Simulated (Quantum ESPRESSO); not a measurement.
# Bands by layer and vacuum level of monolayer H-MoTe2, strain +4 %, part 4 of 4

Aim: the bands that angle-resolved photoemission would see on monolayer H-MoTe2, strain +4 %, and the vacuum level. Spin–orbit coupling is left out of the bands unless a step names it.

Quantum ESPRESSO 7.5; DFT, PBEsol, plane waves, ultrasoft GBRV pseudopotentials, scalar-relativistic.

So far, gap on the k-mesh (eV): step 3 (relaxation) 0.830; step 4 (self-consistent run) 0.832.

### 6. Bands by layer

The bands are solved at chosen points on the fixed potential, and their plane-wave coefficients give each state's share by layer.

bands.in

```
&control
  calculation = 'bands'
  prefix = 'pes'
  outdir = './tmp'
  pseudo_dir = './pp'
  verbosity = 'high'
/
&system
  ibrav = 0
  nat = 3
  ntyp = 2
  ecutwfc = 40.0
  ecutrho = 200.0
  occupations = 'smearing'
  nbnd = 21
  smearing = 'fd'
  degauss = 0.00147
/
&electrons
  conv_thr = 1.8e-08
  mixing_beta = 0.3
  electron_maxstep = 120
  mixing_mode = 'local-TF'
  diago_full_acc = .true.
/
ATOMIC_SPECIES
Te 127.6000 te_pbesol_v1.uspp.F.UPF
Mo 95.9500 mo_pbesol_v1.uspp.F.UPF
CELL_PARAMETERS angstrom
 3.658928070 0.000000000 0.000000000
 -1.829464040 3.168723180 0.000000000
 0.000000000 0.000000000 18.605188220
ATOMIC_POSITIONS crystal
Te 0.666666670 0.333333330 0.593794230
Mo 0.333333330 0.666666670 0.500000000
Te 0.666666670 0.333333330 0.406205770
K_POINTS crystal
48
 0.33333333 0.33333333 0.00000000 1
 0.31666667 0.31666667 0.00000000 1
 0.30000000 0.30000000 0.00000000 1
 0.28333333 0.28333333 0.00000000 1
 0.26666667 0.26666667 0.00000000 1
 0.25000000 0.25000000 0.00000000 1
 ! [... 40 more points ...]
 0.36666667 0.26666667 0.00000000 1
 0.35000000 0.30000000 0.00000000 1
```

On the command line:

```bash
$ OMP_NUM_THREADS=1 mpirun -n 4 pw.x -nk 4 -in bands.in > bands.out
```

What it wrote:

```text
[banner, memory and clock lines left out]
Program PWSCF v.7.5 starts

          URL

     Atomic positions and unit cell read from directory:
     ./tmp/pes.save/

     Message from routine setup:
     using ibrav=0 with symmetry is DISCOURAGED, use correct ibrav instead

     G-vector sticks info

     bravais-lattice index     =            0
     lattice parameter (alat)  =       6.9144  a.u.
     unit-cell volume          =    1455.6898 (a.u.)^3
     number of atoms/cell      =            3
     number of atomic types    =            2
     number of electrons       =        26.00
     number of Kohn-Sham states=           21
     kinetic-energy cutoff     =      40.0000  Ry
     charge density cutoff     =     200.0000  Ry
     Exchange-correlation= SLA  PW   PSX  PSC
                           (   1   4  10   8   0   0   0)

     celldm(1)=   6.914372  celldm(2)=   0.000000  celldm(3)=   0.000000
     celldm(4)=   0.000000  celldm(5)=   0.000000  celldm(6)=   0.000000

     crystal axes: (cart. coord. in units of alat)
               a(1) = (   1.000000   0.000000   0.000000 )
               a(2) = (  -0.500000   0.866025   0.000000 )
               a(3) = (   0.000000   0.000000   5.084874 )

     reciprocal axes: (cart. coord. in units 2 pi/alat)
               b(1) = (  1.000000  0.577351 -0.000000 )
               b(2) = (  0.000000  1.154701  0.000000 )
               b(3) = (  0.000000 -0.000000  0.196662 )

     PseudoPot. # 1 for Te read from file:
     ./pp/te_pbesol_v1.uspp.F.UPF
     Pseudo is Ultrasoft + core correction, Zval =  6.0
     Generated by new atomic code, or converted to UPF format
     Using radial grid of  891 points,  5 beta functions with:
                l(1) =   0
                l(2) =   0
                l(3) =   1
                l(4) =   1
                l(5) =   2
     Q(r) pseudized with  6 coefficients,  rinner =    1.800   1.800   1.800
                                                       1.800   1.800

     PseudoPot. # 2 for Mo read from file:
     ./pp/mo_pbesol_v1.uspp.F.UPF
     Pseudo is Ultrasoft + core correction, Zval = 14.0
     Generated by new atomic code, or converted to UPF format
     Using radial grid of  889 points,  6 beta functions with:
                l(1) =   0
                l(2) =   0
                l(3) =   1
                l(4) =   1
                l(5) =   2
                l(6) =   2
     Q(r) pseudized with  6 coefficients,  rinner =    1.000   1.000   1.000
                                                       1.000   1.000

     atomic species   valence    mass     pseudopotential
     Te                6.00   127.60000     Te( 1.00)
     Mo               14.00    95.95000     Mo( 1.00)

     12 Sym. Ops. (no inversion) found

                                    s                        frac. trans.

      isym =  1     identity

 cryst.   s( 1) = (     1          0          0      )
                  (     0          1          0      )
                  (     0          0          1      )

 cart.    s( 1) = (  1.0000000  0.0000000  0.0000000 )
                  (  0.0000000  1.0000000  0.0000000 )
                  (  0.0000000  0.0000000  1.0000000 )

      isym =  2     180 deg rotation - cart. axis [0,1,0]

 cryst.   s( 2) = (    -1          0          0      )
                  (     1          1          0      )
                  (     0          0         -1      )

 cart.    s( 2) = ( -1.0000000 -0.0000000  0.0000000 )
                  (  0.0000000  1.0000000  0.0000000 )
                  (  0.0000000  0.0000000 -1.0000000 )

      isym =  3     120 deg rotation - cryst. axis [0,0,1]

 cryst.   s( 3) = (     0          1          0      )
                  (    -1         -1          0      )
                  (     0          0          1      )

 cart.    s( 3) = ( -0.5000000 -0.8660258  0.0000000 )
[...]
isym =  4     120 deg rotation - cryst. axis [0,0,-1]

 cryst.   s( 4) = (    -1         -1          0      )
[...]
cart.    s( 4) = ( -0.5000000  0.8660258  0.0000000 )
[...]
isym =  5     180 deg rotation - cryst. axis [1,-1,0]

 cryst.   s( 5) = (     0         -1          0      )
[...]
cart.    s( 5) = (  0.5000000 -0.8660258  0.0000000 )
[...]
isym =  6     180 deg rotation - cryst. axis [2,1,0]

 cryst.   s( 6) = (     1          1          0      )
[...]
cart.    s( 6) = (  0.5000000  0.8660258  0.0000000 )
[...]
isym =  7     inv. 180 deg rotation - cart. axis [0,0,1]

 cryst.   s( 7) = (     1          0          0      )
[...]
cart.    s( 7) = (  1.0000000  0.0000000  0.0000000 )
[...]
isym =  8     inv. 180 deg rotation - cart. axis [1,0,0]

 cryst.   s( 8) = (    -1          0          0      )
[...]
cart.    s( 8) = ( -1.0000000 -0.0000000  0.0000000 )
[...]
isym =  9     inv.  60 deg rotation - cryst. axis [0,0,1]

 cryst.   s( 9) = (    -1         -1          0      )
[...]
cart.    s( 9) = ( -0.5000000  0.8660258  0.0000000 )
[...]
isym = 10     inv.  60 deg rotation - cryst. axis [0,0,-1]

 cryst.   s(10) = (     0          1          0      )
[...]
number of k points=    48  Fermi-Dirac smearing, width (Ry)=  0.0015
                       cart. coord. in units 2pi/alat
        k(    1) = (   0.3333333   0.5773505   0.0000000), wk =   0.0416667
        k(    2) = (   0.3166667   0.5484830   0.0000000), wk =   0.0416667
        k(    3) = (   0.3000000   0.5196155   0.0000000), wk =   0.0416667
        k(    4) = (   0.2833333   0.4907480   0.0000000), wk =   0.0416667
        k(    5) = (   0.2666667   0.4618804   0.0000000), wk =   0.0416667
        k(    6) = (   0.2500000   0.4330129   0.0000000), wk =   0.0416667
        k(    7) = (   0.2333333   0.4041454   0.0000000), wk =   0.0416667
        k(    8) = (   0.2166667   0.3752779   0.0000000), wk =   0.0416667
        k(    9) = (   0.2000000   0.3464103   0.0000000), wk =   0.0416667
        k(   10) = (   0.1833333   0.3175428   0.0000000), wk =   0.0416667
[...]
cryst. coord.
[...]
k(   44) = (   0.4166667   0.1666667   0.0000000), wk =   0.0416667
        k(   45) = (   0.4000000   0.2000000   0.0000000), wk =   0.0416667
        k(   46) = (   0.3833333   0.2333333   0.0000000), wk =   0.0416667
        k(   47) = (   0.3666667   0.2666667   0.0000000), wk =   0.0416667
        k(   48) = (   0.3500000   0.3000000   0.0000000), wk =   0.0416667

     Dense  grid:    69615 G-vectors     FFT dimensions: (  32,  32, 160)

     Smooth grid:    49545 G-vectors     FFT dimensions: (  27,  27, 144)

     Dynamical RAM for                 wfc:       1.99 MB

     Dynamical RAM for     wfc (w. buffer):       1.99 MB

     Dynamical RAM for           str. fact:       2.12 MB

     Dynamical RAM for           local pot:       0.00 MB

     Dynamical RAM for          nlocal pot:       4.18 MB

     Dynamical RAM for                qrad:       2.27 MB

     Dynamical RAM for          rho,v,vnew:       6.94 MB

     Dynamical RAM for           G-vectors:       4.36 MB

     Dynamical RAM for          h,s,v(r/c):       0.08 MB

     Dynamical RAM for          <psi|beta>:       0.01 MB

     Dynamical RAM for                 psi:       3.99 MB

     Dynamical RAM for                hpsi:       3.99 MB

     Dynamical RAM for                spsi:       3.99 MB

     Dynamical RAM for      wfcinit/wfcrot:       4.00 MB

     Dynamical RAM for           addusdens:      50.72 MB

     The potential is recalculated from file :
     ./tmp/pes.save/charge-density

     negative rho (up, down):  2.425E-03 0.000E+00
     Starting wfcs are   21 randomized atomic wfcs

     Band Structure Calculation
     Davidson diagonalization with overlap

     Computing kpt #:     1  of    12 on this pool

     Computing kpt #:     2  of    12 on this pool

     Computing kpt #:     3  of    12 on this pool

     Computing kpt #:     4  of    12 on this pool

     Computing kpt #:     5  of    12 on this pool

     Computing kpt #:     6  of    12 on this pool

     Computing kpt #:     7  of    12 on this pool

     Computing kpt #:     8  of    12 on this pool

     Computing kpt #:     9  of    12 on this pool

     Computing kpt #:    10  of    12 on this pool

     Computing kpt #:    11  of    12 on this pool

     Computing kpt #:    12  of    12 on this pool

     ethr =  6.92E-11,  avg # of iterations = 49.9

     End of band structure calculation

          k = 0.3333 0.5774 0.0000 (  6213 PWs)   bands (ev):

   -60.6034 -34.7661 -34.7524 -34.7002 -10.4238 -10.0177  -4.2090  -4.0821
    -3.5619  -2.8749  -2.5988  -1.3990   0.0332   0.8652   2.1517   2.4020
     3.9109   5.0026   5.3387   7.5231   8.3610

          k = 0.3167 0.5485 0.0000 (  6235 PWs)   bands (ev):

   -60.6035 -34.7671 -34.7510 -34.7003 -10.4335 -10.0242  -4.1981  -4.1452
    -3.4744  -2.8719  -2.5993  -1.3861   0.0097   0.8949   2.1620   2.3652
     3.8969   4.9733   5.4321   7.4819   8.2533

          k = 0.3000 0.5196 0.0000 (  6233 PWs)   bands (ev):

   -60.6035 -34.7689 -34.7477 -34.7005 -10.4648 -10.0448  -4.2517  -4.1612
    -3.2935  -2.8650  -2.6018  -1.3458  -0.0541   0.9770   2.1861   2.2579
     3.8576   4.9795   5.6183   7.3811   7.9765

          k = 0.2833 0.4907 0.0000 (  6249 PWs)   bands (ev):

   -60.6037 -34.7702 -34.7437 -34.7010 -10.5199 -10.0807  -4.3331  -4.0938
    -3.1071  -2.8381  -2.6050  -1.2796  -0.1393   1.0909   2.0990   2.2139
     3.7996   5.0587   5.8468   7.2550   7.6413

          k = 0.2667 0.4619 0.0000 (  6251 PWs)   bands (ev):

   -60.6039 -34.7707 -34.7394 -34.7016 -10.5992 -10.1316  -4.3706  -3.9932
    -3.0172  -2.7149  -2.6053  -1.1924  -0.2278   1.2161   1.9161   2.2350
     3.7328   5.1985   6.1056   7.1160   7.3060

          k = 0.2500 0.4330 0.0000 (  6249 PWs)   bands (ev):

[...]
3.6679   5.3820   6.3709   6.9599   7.0098

          k = 0.2333 0.4041 0.0000 (  6249 PWs)   bands (ev):

[...]
3.6139   5.5906   6.4889   6.7791   6.8998

          k = 0.2167 0.3753 0.0000 (  6249 PWs)   bands (ev):

[...]
3.5741   5.7797   6.3499   6.5739   6.9983

          k = 0.2000 0.3464 0.0000 (  6245 PWs)   bands (ev):

[...]
3.5457   5.7928   6.3483   6.3529   6.8812

          k = 0.1833 0.3175 0.0000 (  6235 PWs)   bands (ev):

[...]
3.5209   5.6151   6.1268   6.4718   6.7784

[...]
k = 0.4167 0.4330 0.0000 (  6245 PWs)   bands (ev):

[...]
3.6220   4.4209   7.0050   7.0626   7.5244

          k = 0.4000 0.4619 0.0000 (  6235 PWs)   bands (ev):

[...]
3.7100   4.5504   6.5473   7.1630   7.7444

          k = 0.3833 0.4907 0.0000 (  6219 PWs)   bands (ev):

[...]
-3.1729  -2.6527  -2.5764  -1.3229  -0.0933   1.0422   2.1605   2.2974
     3.7906   4.6820   6.1207   7.2738   7.9422

          k = 0.3667 0.5196 0.0000 (  6231 PWs)   bands (ev):

   -60.6035 -34.7699 -34.7470 -34.7005 -10.4542 -10.0388  -4.3018  -4.1795
    -3.2948  -2.8161  -2.5924  -1.3595  -0.0364   0.9586   2.2111   2.2810
     3.8551   4.8150   5.7476   7.3873   8.1262

          k = 0.3500 0.5485 0.0000 (  6233 PWs)   bands (ev):

   -60.6035 -34.7672 -34.7508 -34.7003 -10.4322 -10.0234  -4.2004  -4.1541
    -3.4709  -2.8669  -2.5981  -1.3878   0.0124   0.8921   2.1651   2.3686
     3.8966   4.9398   5.4607   7.4829   8.2843

     XML data file, pseudopotentials, collected wavefunctions

                                        0.00s GPU  (     595 calls)
```

It took 26 s on 4 MPI ranks of Intel Xeon at 2.70GHz, shared host.

A(k,E), total over k along the path and E. Zero: valence-band maximum.

Values in eV⁻¹, 12 rows by 16 columns, each cell a mean:
```
0.93 0.87 0.78 0.71 0.57 0.80 1.33 1.06 0.59 0.65 0.84 1.29 1.86 1.50 1.06 0.94
0.68 0.50 0.50 0.56 1.16 2.58 3.07 2.98 1.86 0.95 1.01 1.02 0.89 1.12 0.83 0.70
1.39 1.70 1.89 2.17 2.17 1.02 0.37 0.58 1.66 2.16 1.67 1.21 1.04 1.10 1.35 1.37
0.99 0.91 0.82 0.61 0.34 0.25 0.23 0.24 0.28 0.37 0.53 0.83 0.98 0.93 0.95 0.99
0.96 0.90 0.82 0.98 1.31 1.23 1.09 1.14 1.20 0.81 0.49 0.64 0.90 0.91 0.93 0.97
0.79 1.01 1.26 1.48 1.36 1.94 2.57 2.28 1.81 2.07 2.35 2.16 1.86 1.57 0.94 0.78
0.76 0.79 1.29 1.49 2.14 2.30 1.91 2.13 2.13 1.40 1.10 1.04 0.99 1.14 1.20 0.78
1.98 2.19 1.88 1.73 1.01 0.35 0.22 0.26 0.68 1.45 1.32 1.04 1.07 1.21 1.75 1.97
1.99 1.51 1.39 1.09 0.76 0.36 0.23 0.28 0.57 0.98 1.32 1.17 1.05 1.05 1.20 1.96
0.45 0.53 0.30 0.17 0.30 0.64 0.76 0.72 0.46 0.21 0.35 0.85 0.93 0.95 0.87 0.47
0.08 0.08 0.07 0.05 0.05 0.07 0.08 0.07 0.06 0.05 0.06 0.11 0.17 0.14 0.10 0.08
0.04 0.04 0.03 0.03 0.03 0.03 0.03 0.03 0.03 0.03 0.03 0.04 0.05 0.04 0.04 0.04
```
Columns: k along the path (Å⁻¹) from 0 to 2.71; rows upwards: E (eV) from -7.30 to 4.25.

A(k,E), top over k along the path and E. Zero: valence-band maximum.

Values in eV⁻¹, 12 rows by 16 columns, each cell a mean:
```
0.17 0.18 0.19 0.20 0.16 0.20 0.35 0.27 0.16 0.19 0.25 0.37 0.53 0.39 0.23 0.17
0.11 0.11 0.11 0.14 0.34 0.82 1.01 0.96 0.57 0.27 0.25 0.24 0.21 0.29 0.20 0.11
0.26 0.30 0.34 0.47 0.58 0.30 0.11 0.17 0.47 0.54 0.34 0.16 0.09 0.11 0.20 0.26
0.06 0.08 0.12 0.14 0.09 0.06 0.05 0.06 0.07 0.09 0.11 0.12 0.10 0.08 0.06 0.06
0.10 0.11 0.14 0.22 0.31 0.26 0.21 0.23 0.27 0.17 0.10 0.13 0.20 0.15 0.11 0.10
0.20 0.27 0.33 0.35 0.30 0.39 0.49 0.45 0.38 0.47 0.53 0.51 0.47 0.42 0.25 0.19
0.23 0.23 0.34 0.34 0.42 0.36 0.24 0.30 0.37 0.27 0.23 0.22 0.22 0.29 0.35 0.24
0.61 0.64 0.51 0.43 0.20 0.06 0.03 0.04 0.12 0.34 0.36 0.26 0.25 0.29 0.49 0.60
0.57 0.42 0.36 0.25 0.17 0.08 0.05 0.06 0.13 0.22 0.34 0.36 0.34 0.33 0.35 0.56
0.13 0.15 0.08 0.04 0.07 0.15 0.17 0.17 0.11 0.05 0.09 0.24 0.27 0.28 0.26 0.13
0.02 0.02 0.02 0.01 0.01 0.01 0.02 0.02 0.01 0.01 0.02 0.03 0.05 0.04 0.03 0.02
0.01 0.01 0.01 0.01 0.01 0.01 0.01 0.01 0.01 0.01 0.01 0.01 0.01 0.01 0.01 0.01
```
Columns: k along the path (Å⁻¹) from 0 to 2.71; rows upwards: E (eV) from -7.30 to 4.25.

A(k,E), middle over k along the path and E. Zero: valence-band maximum.

Ten even steps from '0' (0.01 eV⁻¹) to '9' (1.30 eV⁻¹), each cell a mean:
```
221000000000000000000122221122
112222111001110001112233322211
110000011234444211112221221111
653211113431113433221100012456
356545665300000245543333346643
124887531000000012357899986321
554211100000000000001123333455
431100000000100000000001111234
555432222222222222111112344555
111234432123332223466654321111
111111233445554444443222221111
100012235789998753321111011001
001222233443334532111222211110
333322233100000133211111122233
221233320000000001233322222222
111112321000000012321110001111
111111112322222322111000001111
000000000011221000000111110000
000000000000000000000000000000
000000000000000000000000000000
000000000000000000000000000000
000000000000000000000000000000
```
Columns: k along the path (Å⁻¹) from 0 to 2.71; rows upwards: E (eV) from -7.30 to 4.25.

Peaks of A(k,E) at the labelled points: for each region the eleven nearest the zero at most, each over 6 % of that point's highest, and the highest may be left out; weight and spread sum the levels within three half widths or 0.3 eV, so near peaks share levels. Peaks of the spectral function, the first 40 of 75 rows:

| point | weight on | E (eV) | A (1/eV) | weight near the peak | rms spread of levels (eV) |
| --- | --- | --- | --- | --- | --- |
| K | total | -4.16 | 3.142 | 3 | 0.28 |
| K | total | -3.6 | 2.156 | 2 | 0.26 |
| K | total | -2.86 | 2.43 | 2 | 0.138 |
| K | total | -2.68 | 2.388 | 2 | 0.138 |
| K | total | -1.44 | 1.748 | 1 | 0 |
| K | total | 0 | 1.772 | 1 | 0 |
| K | total | 0.84 | 1.784 | 1 | 0 |
| K | total | 2.18 | 2.395 | 2 | 0.125 |
| K | total | 2.3 | 2.392 | 2 | 0.125 |
| K | total | 3.88 | 1.741 | 1 | 0 |
| K | top | -4.16 | 0.9 | 0.855 | 0.277 |
| K | top | -3.6 | 0.617 | 0.595 | 0.26 |
| K | top | -2.66 | 0.826 | 0.654 | 0.135 |
| K | top | -1.44 | 0.46 | 0.265 | 0 |
| K | top | 0 | 0.168 | 0.089 | 0 |
| K | top | 0.84 | 0.085 | 0.033 | 0 |
| K | top | 2.14 | 0.511 | 0.373 | 0.112 |
| K | top | 3.88 | 0.304 | 0.17 | 0 |
| K | middle | -4.2 | 0.347 | 0.206 | 0.061 |
| K | middle | -3.6 | 0.34 | 0.232 | 0.241 |
| K | middle | -2.9 | 0.582 | 0.352 | 0.065 |
| K | middle | -1.42 | 0.345 | 0.187 | 0 |
| K | middle | 0 | 1.152 | 0.676 | 0 |
| K | middle | 0.84 | 1.051 | 0.603 | 0 |
| K | middle | 2.36 | 1.177 | 0.873 | 0.115 |
| K | middle | 3.88 | 0.485 | 0.27 | 0 |
| Γ | total | -4.72 | 1.631 | 1 | 0 |
| Γ | total | -1.86 | 3.542 | 2 | 0 |
| Γ | total | -1.06 | 4.302 | 3 | 0.095 |
| Γ | total | -0.08 | 1.851 | 1 | 0 |
| Γ | total | 2.88 | 4.29 | 4 | 0.155 |
| Γ | total | 3.12 | 4.319 | 4 | 0.155 |
| Γ | total | 4.16 | 2.1 | 2 | 0.264 |
| Γ | top | -4.72 | 0.377 | 0.232 | 0 |
| Γ | top | -1.84 | 0.394 | 0.196 | 0 |
| Γ | top | -1.16 | 0.803 | 0.598 | 0.101 |
| Γ | top | -0.08 | 0.359 | 0.195 | 0 |
| Γ | top | 2.88 | 1.41 | 1.341 | 0.155 |
| Γ | top | 3.12 | 1.447 | 1.341 | 0.155 |
| Γ | top | 4.16 | 0.491 | 0.506 | 0.262 |

States with weight above 0.08 nearest the zero at K of the zone, within the window kept, -5.1 to 4.3 eV (levels that the program groups as degenerate share a row):

| E (eV) | weight, total | weight, top | weight, middle |
| --- | --- | --- | --- |
| -4.12 | 1.00 | 0.31 | 0.07 |
| -3.60 | 1.00 | 0.28 | 0.16 |
| -2.91 | 1.00 | 0.26 | 0.33 |
| -2.63 | 1.00 | 0.39 | 0.02 |
| -1.43 | 1.00 | 0.27 | 0.19 |
| 0.00 | 1.00 | 0.09 | 0.68 |
| 0.83 | 1.00 | 0.03 | 0.60 |
| 2.12 | 1.00 | 0.27 | 0.26 |
| 2.37 | 1.00 | 0.10 | 0.61 |
| 3.88 | 1.00 | 0.17 | 0.27 |

States with weight above 0.08 nearest the zero at Γ of the zone, within the window kept, -5.1 to 4.3 eV (levels that the program groups as degenerate share a row):

| E (eV) | weight, total | weight, top | weight, middle |
| --- | --- | --- | --- |
| -4.72 | 1.00 | 0.23 | 0.37 |
| -1.86 | 2.00 | 0.20 | 1.12 |
| -1.23 | 1.00 | 0.32 | 0.06 |
| -1.02 | 2.00 | 0.28 | 0.59 |
| -0.07 | 1.00 | 0.20 | 0.23 |
| 2.84 | 2.00 | 0.66 | 0.23 |
| 3.15 | 2.00 | 0.69 | 0.39 |
| 4.14 | 1.00 | 0.22 | 0.02 |

States with weight above 0.08 nearest the zero at M of the zone, within the window kept, -5.1 to 4.3 eV (levels that the program groups as degenerate share a row):

| E (eV) | weight, total | weight, top | weight, middle |
| --- | --- | --- | --- |
| -3.24 | 1.00 | 0.24 | 0.35 |
| -2.33 | 1.00 | 0.20 | 0.21 |
| -1.27 | 1.00 | 0.30 | 0.15 |
| -0.61 | 1.00 | 0.15 | 0.39 |
| -0.58 | 1.00 | 0.29 | 0.16 |
| 1.24 | 1.00 | 0.08 | 0.70 |
| 1.57 | 1.00 | 0.06 | 0.64 |
| 3.27 | 1.00 | 0.22 | 0.21 |
| 3.65 | 1.00 | 0.32 | 0.21 |
| 3.92 | 1.00 | 0.28 | 0.25 |

### 7. What came out

```yaml
ionisation_potential: 5.12 eV
electron_affinity_kohn_sham: 4.29 eV
```

The valence top of monolayer H-MoTe2, strain +4 % lies 5.12 eV below the vacuum and the lowest empty level 4.29 eV. The gap on the path is direct at K. The scalar-relativistic gap is 0.15 eV wider than in the crystal as given, the usual direction, since the bands that disperse along the stacking narrow in few sheets; relaxation of the sheet may add to it. The strain counts from the parent's lattice, not from this functional's own. Spin–orbit coupling is left out, which matters for the heavy atoms here. The affinity uses the Kohn–Sham gap, which is too small, so the true affinity is lower and the true ionisation potential usually higher.

[Logs are printed without paths, hosts, clocks, repeated set-up lines and the standing remarks that a program may print on its own settings, such as how far it seeks lower states.]

[Hosts, paths, dates, database ids (printed as entryN), source tags and the programs' standing remarks are cut or masked in the printed files.]

[Maps of the electrostatic potential energy from the unnamed code leave out the sawtooth potential of an applied field or a dipole correction, so their vacuum need not be flat; work functions include it.]
